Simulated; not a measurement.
**Magnetic state of CeAl3Pd2 from several starts**

A self-consistent run ends on one state, which hangs on the start. Several orders of CeAl3Pd2 are therefore started and their energies compared.

Calculated with an electronic-structure code; PBE with U = 6 eV on Ce f; plane-wave spin-polarised DFT, collinear, default PAW files, self-consistent single point.

In doubt: a part-filled 4f shell, where there is one, can sit in one of many states, so energies may not be the lowest and differences between runs may mislead.

## Step 1: The structure

It takes space group P6/mmm (No. 191, hexagonal). The conventional cell has a = 5.452 Å, b = 5.452 Å, c = 4.213 Å, α = 90.00°, β = 90.00°, γ = 120.00°. Ce has 6 Pd at 3.15 Å and 12 Al at 3.45 Å nearest. Nearest to Al lie 4 Pd at 2.63 Å and 4 Al at 2.73 Å and 4 Ce at 3.45 Å. Nearest to Pd lie 6 Al at 2.63 Å and 3 Ce at 3.15 Å and 3 Pd at 3.15 Å. Farther neighbours are not listed.

## Step 2: Order 1, typed as ferro +

The density is converged from the given moments; the state reached depends on that start.

All moments start parallel, the simplest order.

File input.yaml:

```yaml
crystal:
  lattice:
    - [5.4521, 0.0, 0.0]
    - [-2.72605, 4.721657104, 0.0]
    - [0.0, 0.0, 4.2129]
  atoms:
    - { symbol: Ce, position: [0.0, 0.0, 0.0], spin: 1.0 }
    - { symbol: Al, position: [0.5, 0.0, 0.5] }
    - { symbol: Al, position: [0.5, 0.5, 0.5] }
    - { symbol: Al, position: [0.0, 0.5, 0.5] }
    - { symbol: Pd, position: [0.3333333333, 0.6666666667, 0.0] }
    - { symbol: Pd, position: [0.6666666667, 0.3333333333, 0.0] }
magnetization:
  spin_polarized: true
kpoints:
  mp_grid: { grid: [8, 8, 10] }
hamiltonian:
  xc: pbe
  hubbard: { sites: [{ species: Ce, l: f, u_eff: 6.0 }] }
scf:
  occupations: { method: fermi_dirac, width: 0.15 }
checkpoint:
  write: ground.run
  compress: false
  write_wavefunctions: false
  write_every: 100000
```

The run is started by

```console
dft run input.yaml --threads 4 --pin off --max-ram 8192MiB --backend cpu --events-out ev --progress --plain --runs-dir out
```

Numbers of over 12 decimals in the logs are rounded to 6 here.

What it wrote:

```text
Ce: projections on atomic orbitals take those of the free atom [Kr 4d10] 4f1 5s2 5p6 5d1 6s2, of charge +0.00 (hamiltonian.pseudopotentials.projection_atoms); the dataset's partial waves leave at most 1.4e-5 of an orbital's norm unspanned inside its sphere
Al: projections on atomic orbitals take those of the free atom [Ne] 3s2 3p1, of charge +0.00 (hamiltonian.pseudopotentials.projection_atoms); the dataset's partial waves leave at most 3.3e-8 of an orbital's norm unspanned inside its sphere
Pd: projections on atomic orbitals take those of the free atom [Ar 3d10] 4s2 4p6 4d10, of charge +0.00 (hamiltonian.pseudopotentials.projection_atoms); the dataset's partial waves leave at most 1.0e-5 of an orbital's norm unspanned inside its sphere
band count auto-derived: 39 (N_el = 57.0; filled up to band 29; 35 by the electrons, moments and atoms)
Engine: dft, x86_64-unknown-linux-gnu
Pseudopotentials: kind: paw
Pseudopotential: Ce, paw, valence charge 12, recommended cutoff 420 eV (normal), Ce.paw
Pseudopotential: Al, paw, valence charge 3, recommended cutoff 420 eV (normal), Al.paw
Pseudopotential: Pd, paw, valence charge 18, recommended cutoff 420 eV (normal), Pd.paw
Functional definition: PBE
  parameter kappa = 0.804
  parameter beta = 0.066725
  exchange = pbe_x(kappa = kappa, mu = beta*pi^2/3)
  correlation = pbe_c(beta = beta)
Crystal: 6 atoms, lattice volume = 108.452 Å³
Basis set: ecut = 420 eV, 2085 PW (Γ)
Bands: 46, of which v1, the nominal top of the filled ones, is band 29 counted from 1 (28 counted from 0)
Symmetry: 24 space group operations
Space group: P6/mmm (ITA 191), of the structure as read, at distance tolerance 4.8e-5 Å
Magnetic group: BNS 191.233 (UNI 1463), of the structure as read, at distance tolerance 4.8e-5 Å
k-points: 60 of 640
Non-local potential: Ce, projectors of the file, l = 0: 3, l = 1: 2, l = 2: 2, l = 3: 3
Non-local potential: Al, projectors of the file, l = 0: 2, l = 1: 2, l = 2: 1
Non-local potential: Pd, projectors of the file, l = 0: 2, l = 1: 2, l = 2: 2, l = 3: 1
PAW form: soft (Blöchl's): semilocal exchange-correlation on the pseudo side does not see the compensation charge
PAW one-centre angular grid: Ce, 590 points (default); XC on 64 Gauss nodes
PAW one-centre angular grid: Al, 110 points (default); XC on 64 Gauss nodes
PAW one-centre angular grid: Pd, 590 points (default); XC on 64 Gauss nodes
Initial density: superposition of atomic densities (chi_scale 0.1, normalization cell, long waves kept (reshape's long-wave potential 0.00 eV rms))
Initial wavefunctions: pseudopotential atomic-orbital guess
Functional: x = pbe(κ = 0.804, μ = 0.219515), c = pbe(β = 0.066725)
SCF iter   1: F=—  HF=-22158.446327 eV  |F-HF|=—  |Δ(HF+E_count)|=         —  Δρ=1.69e-1 (↑1.61e-1 ↓1.69e-1)  dr2=2.07e2  dr2_m=5.40e-1  M=1.063 μB ∫|m|=1.154 μB  β_m=0.30  ethr=3.10e-3  ⟨swp⟩=6.4  Hψ=22983  notcnv=0  defer=38
preconditioner: auto → Kerker (q_TF=auto, 2.451 Å⁻¹)  [metal: Δε(μ)=0.008 eV  Ē_g=8.794 eV  σ=0.150 eV  W_gap=0.01  n_scr=26 (ndim 8)  ℏωp=22.3 eV  f_vac=0.001  D(μ)=5.21/eV (n_scr^D=44)]
spin=Collinear: Kerker preconditioning applied to the charge; magnetization (m = ρ↑ − ρ↓) channel mixes plain (no charge-response kernel on spin).
SCF iter   2: F=—  HF=-22138.459399 eV  |F-HF|=—  |Δ(HF+E_count)|=    2.00e1  Δρ=4.65e-2 (↑2.67e-2 ↓4.65e-2)  dr2=1.91e0  dr2_m=2.66e-1  M=1.011 μB ∫|m|=1.034 μB  β_m=0.30  ethr=3.10e-3  ⟨swp⟩=3.2  Hψ=14341  notcnv=0
SCF iter   3: F=—  HF=-22138.228289 eV  |F-HF|=—  |Δ(HF+E_count)|=   2.31e-1  Δρ=3.29e-2 (↑1.80e-2 ↓3.29e-2)  dr2=9.54e-1  dr2_m=1.45e-1  M=1.017 μB ∫|m|=1.042 μB  β_m=0.62  ethr=3.10e-3  ⟨swp⟩=2.4  Hψ=8284  notcnv=0  defer=1
SCF iter   4: F=—  HF=-22138.072854 eV  |F-HF|=—  |Δ(HF+E_count)|=   1.55e-1  Δρ=8.68e-3 (↑5.25e-3 ↓8.68e-3)  dr2=1.14e-1  dr2_m=9.30e-3  M=1.019 μB ∫|m|=1.047 μB  β_m=0.72  ethr=1.67e-3  ⟨swp⟩=2.9  Hψ=11198  notcnv=0
SCF iter   5: F=—  HF=-22138.056533 eV  |F-HF|=—  |Δ(HF+E_count)|=   1.63e-2  Δρ=1.44e-3 (↑1.44e-3 ↓1.43e-3)  dr2=2.08e-2  dr2_m=5.94e-5  M=1.026 μB ∫|m|=1.054 μB  β_m=0.85  ethr=1.99e-4  ⟨swp⟩=2.1  Hψ=9808  notcnv=0
SCF iter   6: F=—  HF=-22138.054138 eV  |F-HF|=—  |Δ(HF+E_count)|=   2.39e-3  Δρ=3.97e-4 (↑3.97e-4 ↓3.57e-4)  dr2=2.02e-3  dr2_m=2.63e-6  M=1.032 μB ∫|m|=1.060 μB  β_m=0.84  ethr=3.64e-5  ⟨swp⟩=1.1  Hψ=5618  notcnv=0
SCF iter   7: F=—  HF=-22138.054396 eV  |F-HF|=—  |Δ(HF+E_count)|=   2.58e-4  Δρ=1.92e-4 (↑1.92e-4 ↓1.57e-4)  dr2=3.54e-4  dr2_m=7.54e-7  M=1.035 μB ∫|m|=1.064 μB  β_m=0.91  ethr=3.54e-6  ⟨swp⟩=1.2  Hψ=5699  notcnv=0
SCF iter   8: F=—  HF=-22138.054326 eV  |F-HF|=—  |Δ(HF+E_count)|=   6.96e-5  Δρ=3.76e-5 (↑3.11e-5 ↓3.76e-5)  dr2=1.35e-5  dr2_m=3.78e-8  M=1.036 μB ∫|m|=1.065 μB  β_m=0.94  ethr=6.21e-7  ⟨swp⟩=2.1  Hψ=6815  notcnv=0
Symmetry: 8 space group operations
k-points: 126 of 640
Initial density: handed on by an earlier stage of this run
SCF iter   1: F=—  HF=-22138.068466 eV  |F-HF|=—  |Δ(HF+E_count)|=         —  Δρ=1.27e-2 (↑1.27e-2 ↓5.54e-4)  dr2=3.44e-2  dr2_m=4.31e-2  M=1.026 μB ∫|m|=1.087 μB  ethr=1.75e-6  ⟨swp⟩=8.0  Hψ=64182  notcnv=0  defer=199
iteration 1: the SCF starts in the orbital order of the open f shells that the search before it chose, by its bands or by converging an SCF in each of two, with that order's moments; no other order was found more than 0.2 meV higher (one found slightly lower counts as degenerate)
preconditioner: auto → Kerker (q_TF=auto, 2.451 Å⁻¹)  [metal: Δε(μ)=0.018 eV  Ē_g=9.337 eV  σ=0.150 eV  W_gap=0.03  n_scr=26 (ndim 8)  ℏωp=22.3 eV  f_vac=0.001  D(μ)=2.90/eV (n_scr^D=20)]
spin=Collinear: Kerker preconditioning applied to the charge; magnetization (m = ρ↑ − ρ↓) channel mixes plain (no charge-response kernel on spin).
SCF iter   2: F=—  HF=-22138.073855 eV  |F-HF|=—  |Δ(HF+E_count)|=   5.39e-3  Δρ=7.69e-4 (↑3.92e-4 ↓7.69e-4)  dr2=7.39e-4  dr2_m=1.54e-4  M=1.025 μB ∫|m|=1.102 μB  β_m=0.30  ethr=1.75e-6  ⟨swp⟩=3.1  Hψ=28879  notcnv=0
SCF iter   3: F=—  HF=-22138.073847 eV  |F-HF|=—  |Δ(HF+E_count)|=   7.40e-6  Δρ=5.41e-4 (↑2.33e-4 ↓5.41e-4)  dr2=2.53e-4  dr2_m=8.58e-5  M=1.025 μB ∫|m|=1.103 μB  β_m=0.52  ethr=1.30e-6  ⟨swp⟩=1.3  Hψ=11667  notcnv=0
SCF iter   4: F=—  HF=-22138.073919 eV  |F-HF|=—  |Δ(HF+E_count)|=   7.11e-5  Δρ=1.95e-4 (↑6.78e-5 ↓1.95e-4)  dr2=3.96e-5  dr2_m=1.07e-5  M=1.024 μB ∫|m|=1.105 μB  β_m=0.57  ethr=4.44e-7  ⟨swp⟩=2.0  Hψ=16278  notcnv=0
SCF iter   5: F=—  HF=-22138.073932 eV  |F-HF|=—  |Δ(HF+E_count)|=   1.35e-5  Δρ=3.89e-5 (↑2.61e-5 ↓3.89e-5)  dr2=2.54e-6  dr2_m=4.87e-7  M=1.024 μB ∫|m|=1.106 μB  β_m=0.77  ethr=6.95e-8  ⟨swp⟩=2.0  Hψ=16792  notcnv=0
SCF iter   6: F=—  HF=-22138.073933 eV  |F-HF|=—  |Δ(HF+E_count)|=   1.30e-6  Δρ=8.04e-6 (↑6.64e-6 ↓8.04e-6)  dr2=1.84e-7  dr2_m=1.43e-8  M=1.024 μB ∫|m|=1.106 μB  β_m=0.88  ethr=4.46e-9  ⟨swp⟩=2.0  Hψ=16842  notcnv=0
iter 7 did not close the SCF: its close was put off for a magnetic moment that had not settled (scf_convergence_deferred on its scf_iter line)
SCF iter   7: F=-22138.073934 eV  HF=-22138.073934 eV  |F-HF|=3.39e-8  |Δ(HF+E_count)|=   2.04e-7  Δρ=3.62e-6 (↑3.62e-6 ↓1.62e-6)  dr2=1.47e-8  dr2_m=3.80e-9  M=1.024 μB ∫|m|=1.107 μB  β_m=0.94  ethr=1.75e-10  ⟨swp⟩=4.6  Hψ=34487  notcnv=0
SCF iter   8: F=-22138.073934 eV  HF=-22138.073934 eV  |F-HF|=1.51e-8  |Δ(HF+E_count)|=   1.52e-7  Δρ=2.59e-6 (↑2.59e-6 ↓1.36e-6)  dr2=1.03e-8  dr2_m=1.90e-9  M=1.024 μB ∫|m|=1.107 μB  ethr=2.57e-11  ⟨swp⟩=1.4  Hψ=30249  notcnv=0
SCF 1 converged in 8 iterations: F = -22138.073934 eV  dr2 = 1.03e-8
  greatest PAW one-centre occupation: 0.999 electrons in one spin orbital (limit 2), on the Pd atom at site 5 (counted from 0), in its partial waves of l = 0
SCF converged after 16 iterations (8 of them in the search for the orbital order of the open f shells)
Magnetization: 1.0242 μB (29.0121 up, 27.9879 down)
Absolute magnetization: 1.0899 μB (∫|ρ↑−ρ↓|, with the PAW one-centre terms)
Spin contamination: 0.1882 ħ² per cell (⟨S²⟩ above its minimum at these occupations)
Per-site moments (μB) at R_I (Å): [(0.989080, 1.298456), (-0.00279627, 1.084667), (-0.00279627, 1.084667), (-0.00121477, 1.084667), (-0.00645066, 1.084667), (-0.00645066, 1.084667)]
Free energy (F): -22138.073934 eV
Harris-Foulkes:  -22138.073934 eV  (|F-HF|=1.51e-8)
Internal energy: -22137.868426 eV  (E = F + TS)
E sigma→0 (E₀):  -22137.971180 eV
Entropy (-TS):   -0.205508 eV (-34.251 meV/atom)
Fermi energy:    12.945917 eV
--- Per-component energies (eV) ---
  E_band       = -495.495028
  E_kinetic    = 1471.041235
  E_local      = -6321.542277  (includes V_loc(G=0)·N_el)
  E_nonlocal   = 422.656668
  E_hartree    = 2666.000434
  E_xc         = -682.787249
  E_vxc        = -761.882737  (∫ρ·V_xc dr)
  E_hubbard    = 0.202418  (on-site DFT+U / exact-exchange correction)
  E_vhub       = -2.745906  (the Hubbard potential's part of the band-sum identity)
  E_paw        = -14381.883444  (= ΣΔE_a)
  E_vpaw       = -635.030670  (= ΣTr[D̂ρ^β])
  E_aug_tail   = 0.000389  (compensation charges beyond the density's cutoff)
  E_ewald      = -5311.556600
  E_smearing   = -0.205508  (= −TS)
  E_closure    = 0.000000  (closes the sum)
  Σ components = -22138.073934   (vs F -22138.073934, Δ=0.00e0)
--- Band table (eV; the first three rows and the last of 252) ---
  k-point 0 ↑: bands = [... 25 lower, 10.6279, 12.1912, 12.2176, 12.4672, 12.6571, 12.8903, 15.3890, 15.4451, ... 13 higher]
  k-point 1 ↑: bands = [... 25 lower, 10.7456, 11.4637, 12.3786, 12.6135, 12.7515, 12.8064, 15.5830, 15.6235, ... 13 higher]
  k-point 2 ↑: bands = [... 25 lower, 11.0669, 11.0730, 12.0683, 12.5090, 12.6165, 13.4056, 15.9790, 15.9961, ... 13 higher]
  k-point 125 ↓: bands = [... 25 lower, 11.0838, 12.3221, 12.5238, 13.4793, 14.9350, 14.9726, 15.6888, 16.1544, ... 13 higher]
Occupation matrices written to <dir>
```

The job ended after 24 s (4 threads of Intel Xeon 6975P-C (Granite Rapids), shared host; peak memory 1.2 GiB).

Site moment by atom:

| atom | site moment (μB) |
| --- | --- |
| Ce1 | 0.989 |
| Al2 | -0.003 |
| Al3 | -0.003 |
| Al4 | -0.001 |
| Pd5 | -0.006 |
| Pd6 | -0.006 |

The run ends ferromagnetic, with moments up to 0.989 μB.

## Step 3: Start 2: antiferro q=(0,1/2,1/2) +−

Wavevectors q are in fractions of the reciprocal vectors of the first cell as typed.

Opposed moments come next.

The shells start from the occupation matrices of the lowest run so far, in the hope that the orders share one orbital state.

This order needs a doubled cell of 12 atoms.

File input.yaml:

```yaml
crystal:
  lattice:
    - [5.4521, 0.0, 0.0]
    - [-5.4521, 9.443314208, 0.0]
    - [-2.72605, 4.721657104, 4.2129]
  atoms:
    - { symbol: Ce, position: [0.0, 0.0, 0.0], spin: 1.0 }
    - { symbol: Ce, position: [0.0, 0.5, 0.0], spin: -1.0 }
    - { symbol: Al, position: [0.5, 0.75, 0.5] }
    - { symbol: Al, position: [0.5, 0.25, 0.5] }
    - { symbol: Al, position: [0.5, 0.0, 0.5] }
    - { symbol: Al, position: [0.5, 0.5, 0.5] }
    - { symbol: Al, position: [0.0, 0.0, 0.5] }
    - { symbol: Al, position: [0.0, 0.5, 0.5] }
    - { symbol: Pd, position: [0.3333333333, 0.3333333334, 0.0] }
    - { symbol: Pd, position: [0.3333333333, 0.8333333333, 0.0] }
    - { symbol: Pd, position: [0.6666666667, 0.1666666666, 0.0] }
    - { symbol: Pd, position: [0.6666666667, 0.6666666666, 0.0] }
magnetization:
  spin_polarized: true
kpoints:
  mp_grid: { grid: [9, 9, 9] }
hamiltonian:
  xc: pbe
  hubbard:
    occupation_matrices:
      a0_more:
        matrix:
          - [0.0035, 0.0, 0.0, 0.0, 0.0001, 0.0, 0.0]
          - [0.0, 0.4734, 0.2706, 0.0, 0.0, -0.0001, 0.4111]
          - [0.0, 0.2706, 0.161, 0.0, 0.0, 0.0001, 0.2373]
          - [0.0, 0.0, 0.0, 0.0043, 0.0001, 0.0, 0.0]
          - [0.0001, 0.0, 0.0, 0.0001, 0.0044, 0.0, 0.0]
          - [0.0, -0.0001, 0.0001, 0.0, 0.0, 0.0055, 0.0]
          - [0.0, 0.4111, 0.2373, 0.0, 0.0, 0.0, 0.368]
      a0_less:
        matrix:
          - [0.0032, 0.0, 0.0, 0.0, 0.0, 0.0, 0.0]
          - [0.0, 0.0038, -0.0003, 0.0, 0.0, 0.0, -0.0004]
          - [0.0, -0.0003, 0.0041, 0.0, 0.0, 0.0001, -0.0002]
          - [0.0, 0.0, 0.0, 0.004, 0.0, 0.0, 0.0]
          - [0.0, 0.0, 0.0, 0.0, 0.004, 0.0, 0.0]
          - [0.0, 0.0, 0.0001, 0.0, 0.0, 0.0051, 0.0]
          - [0.0, -0.0004, -0.0002, 0.0, 0.0, 0.0, 0.006]
    sites:
      - { site: 0, l: f, u_eff: 6.0, starting_ns: [{ spin: up, occupation_matrix: a0_more }, { spin: down, occupation_matrix: a0_less }] }
      - { site: 1, l: f, u_eff: 6.0, starting_ns: [{ spin: up, occupation_matrix: a0_less }, { spin: down, occupation_matrix: a0_more }] }
scf:
  occupations: { method: fermi_dirac, width: 0.15 }
  lower_state_search: "off"
checkpoint:
  write: ground.run
  compress: false
  write_wavefunctions: false
  write_every: 100000
```

What it wrote:

```text
Warning: crystal.symmetry: narrowed to the stabiliser of the occupation matrices — unitary ops 8 → 4, anti-unitary 8 → 4; lowered by the specified shells (site 0, l: f), (site 1, l: f); largest admitted image defect 6.7e-16, smallest excluded 8.2e-1 — at a splitting's scale: the group the occupation matrices' own texture admits
[...]
band count auto-derived: 76, from the close of a first SCF at 70 (N_el = 114.0; filled up to band 57; 70 by the electrons, moments and atoms)
[...]
Crystal: 12 atoms, lattice volume = 216.905 Å³
Basis set: ecut = 420 eV, 4229 PW (Γ)
Bands: 70, of which v1, the nominal top of the filled ones, is band 57 counted from 1 (56 counted from 0)
Symmetry: 4 space group operations
k-points: 205 of 729
[...]
Starting moments: Σ|m| = 2 μB on 2 of 12 sites
[...]
the translation (0, 0.5, 0) carries every atom to within crystal.symmetry.tolerance of an atom of its element with the starting moment reversed, but both spin channels are solved: the dense FFT box has an odd point count along it
SCF iter   1: F=—  HF=-44310.077674 eV  |F-HF|=—  |Δ(HF+E_count)|=         —  Δρ=1.46e-1 (↑1.46e-1 ↓1.46e-1)  dr2=3.09e2  dr2_m=1.12e0  M=-0.003 μB ∫|m|=2.269 μB  β_m=1.00  ethr=3.10e-3  ⟨swp⟩=10.1  Hψ=140267  notcnv=0
[...]
SCF iter   6: F=—  HF=-44276.129904 eV  |F-HF|=—  |Δ(HF+E_count)|=   1.57e-2  Δρ=7.81e-4 (↑7.81e-4 ↓7.80e-4)  dr2=6.81e-3  dr2_m=2.97e-5  M=-0.000 μB ∫|m|=2.217 μB  β_m=0.30  ethr=2.93e-5  ⟨swp⟩=5.5  Hψ=57099  notcnv=0  defer=50
[...]
spin-set hold released at iteration 6 (site moments contracting): the magnetisation degrees of freedom join the quasi-Newton model from the next iteration; the mixer history was flushed
SCF iter   7: F=—  HF=-44276.139801 eV  |F-HF|=—  |Δ(HF+E_count)|=   9.90e-3  Δρ=4.26e-4 (↑4.26e-4 ↓4.25e-4)  dr2=2.11e-3  dr2_m=5.29e-6  M=-0.000 μB ∫|m|=2.217 μB  β_m=0.62  ethr=5.97e-6  ⟨swp⟩=2.3  Hψ=40751  notcnv=0  defer=17
[...]
SCF iter  13: F=-44276.150647 eV  HF=-44276.150647 eV  |F-HF|=1.46e-8  |Δ(HF+E_count)|=   1.14e-8  Δρ=1.93e-6 (↑1.93e-6 ↓1.91e-6)  dr2=4.11e-8  dr2_m=4.02e-10  M=-0.000 μB ∫|m|=2.214 μB  ethr=8.77e-11  ⟨swp⟩=2.0  Hψ=87846  notcnv=0
SCF 1, on 70 bands, converged in 13 iterations: F = -44276.150647 eV; the run's SCF on all bands comes behind
[...]
The result of the SCF on 70 bands, without forces or a stress, told ahead of the SCF on all bands, whose result is the run's:
SCF converged after 13 iterations
Magnetization: -0.0000 μB (57.0000 up, 57.0000 down)
Absolute magnetization: 2.1839 μB (∫|ρ↑−ρ↓|, with the PAW one-centre terms)
[...]
Per-site moments (μB) at R_I (Å): [(0.993026, 1.298456), (-0.993025, 1.298456), (-6.056459344285079e-8, 1.084667), (-6.056459328545028e-8, 1.084667), (-4.4561043381295675e-8, 1.084667), (-4.45610434539661e-8, 1.084667), (-2.196964302406159e-8, 1.084667), (-2.196964325064188e-8, 1.084667), (-0.0015876, 1.084667), (0.00158765, 1.084667), (0.00158765, 1.084667), (-0.0015876, 1.084667)]
Free energy (F): -44276.150647 eV
[...]
Internal energy: -44275.746808 eV  (E = F + TS)
E sigma→0 (E₀):  -44275.948727 eV
Entropy (-TS):   -0.403839 eV (-33.653 meV/atom)
Fermi energy:    12.953276 eV
[...]
--- Specified on-site occupations, and those of the state reported ---
  electrons in the specified blocks: 2.1006 specified, 2.1000 found
  site 0 (l=f) ↑: largest change of an orbital's occupation 0.0016; electrons 1.0201 specified, 1.0198 found; spectral distance 0.0001
  site 1 (l=f) ↓: largest change of an orbital's occupation 0.0015; electrons 1.0201 specified, 1.0198 found; spectral distance 0.0001
[...]
--- Band table (eV; the first three rows and the last of 410) ---
  k-point 0 ↑: bands = [... 53 lower, 12.2474, 12.3339, 12.4504, 12.5094, 12.6653, 12.7799, 13.4711, 14.8233, ... 9 higher]
  k-point 1 ↑: bands = [... 53 lower, 12.0009, 12.2871, 12.3345, 12.6106, 12.7064, 12.8654, 13.7055, 14.9771, ... 9 higher]
  k-point 2 ↑: bands = [... 53 lower, 11.4129, 11.9312, 11.9759, 12.4861, 12.5465, 13.6427, 14.1895, 14.7292, ... 9 higher]
  k-point 204 ↓: bands = [... 53 lower, 12.2931, 12.5236, 12.7878, 13.2183, 13.9060, 14.0079, 14.5577, 14.8490, ... 9 higher]
Bands: 76, of which v1, the nominal top of the filled ones, is band 57 counted from 1 (56 counted from 0)
[...]
Starting moments: Σ|m| = 2 μB on 2 of 12 sites; this step starts from the density that it was given
[...]
iter 1 solved again at ethr=5.72e-8 eV; its pass at ethr=3.10e-3 eV (dr2=6.52e-5 eV) is discarded
[...]
SCF iter   2: F=-44276.150647 eV  HF=-44276.150647 eV  |F-HF|=1.56e-8  |Δ(HF+E_count)|=   8.80e-8  Δρ=9.55e-7 (↑9.55e-7 ↓8.97e-7)  dr2=7.60e-9  dr2_m=3.88e-10  M=-0.000 μB ∫|m|=2.214 μB  ethr=3.59e-11  ⟨swp⟩=9.3  Hψ=144078  notcnv=0
SCF 2 converged in 2 iterations: F = -44276.150647 eV  dr2 = 7.60e-9
SCF converged after 15 iterations (13 of them on 70 bands)
Magnetization: -0.0000 μB (57.0000 up, 57.0000 down)
Absolute magnetization: 2.1839 μB (∫|ρ↑−ρ↓|, with the PAW one-centre terms)
[...]
Per-site moments (μB) at R_I (Å): [(0.993025, 1.298456), (-0.993025, 1.298456), (-5.912873439332708e-8, 1.084667), (-5.912873458334958e-8, 1.084667), (-5.1748537379730466e-8, 1.084667), (-5.174853736133214e-8, 1.084667), (-2.4678827378127204e-8, 1.084667), (-2.4678827245685374e-8, 1.084667), (-0.00158764, 1.084667), (0.00158759, 1.084667), (0.00158759, 1.084667), (-0.00158764, 1.084667)]
Free energy (F): -44276.150647 eV
[...]
Internal energy: -44275.746808 eV  (E = F + TS)
E sigma→0 (E₀):  -44275.948727 eV
Entropy (-TS):   -0.403839 eV (-33.653 meV/atom)
Fermi energy:    12.953274 eV
[...]
--- Specified on-site occupations, and those of the state reported ---
  electrons in the specified blocks: 2.1006 specified, 2.1000 found
[...]
--- Band table (eV; the first three rows and the last of 410) ---
  k-point 0 ↑: bands = [... 53 lower, 12.2474, 12.3339, 12.4503, 12.5094, 12.6653, 12.7799, 13.4711, 14.8233, ... 15 higher]
  k-point 1 ↑: bands = [... 53 lower, 12.0009, 12.2871, 12.3345, 12.6106, 12.7064, 12.8654, 13.7055, 14.9771, ... 15 higher]
  k-point 2 ↑: bands = [... 53 lower, 11.4129, 11.9312, 11.9759, 12.4861, 12.5465, 13.6427, 14.1895, 14.7292, ... 15 higher]
  k-point 204 ↓: bands = [... 53 lower, 12.2931, 12.5236, 12.7878, 13.2183, 13.9060, 14.0079, 14.5577, 14.8490, ... 15 higher]
Occupation matrices written to <dir>
```

Wall time 2.5 min (4 threads); peak memory 5.2 GiB; 9.9 min of CPU time.

Site moment by atom:

| atom | site moment (μB) |
| --- | --- |
| Ce1 | 0.993 |
| Ce2 | -0.993 |
| Al3 | 0.000 |
| Al4 | 0.000 |
| Al5 | 0.000 |
| Al6 | 0.000 |
| Al7 | 0.000 |
| Al8 | 0.000 |
| Pd9 | -0.002 |
| Pd10 | 0.002 |
| Pd11 | 0.002 |
| Pd12 | -0.002 |

The run ends antiferromagnetic, with moments up to 0.993 μB, 0.232 meV an atom below the first run in free energy.

[end of part 1 of 2]

[Logs and program files are shortened in this print: banners, set-up blocks, solver, clock and traceback lines can be left out without a mark of their own.]

[Logs are printed without paths, hosts, clocks, repeated set-up lines and the standing remarks that a program may print on its own settings, such as how far it seeks lower states.]

[Hosts, paths, dates, database ids (printed as entryN), source tags and the programs' standing remarks are cut or masked in the printed files.]

[Where a cell is said to come from a database of computed structures, the database is the Materials Project.]
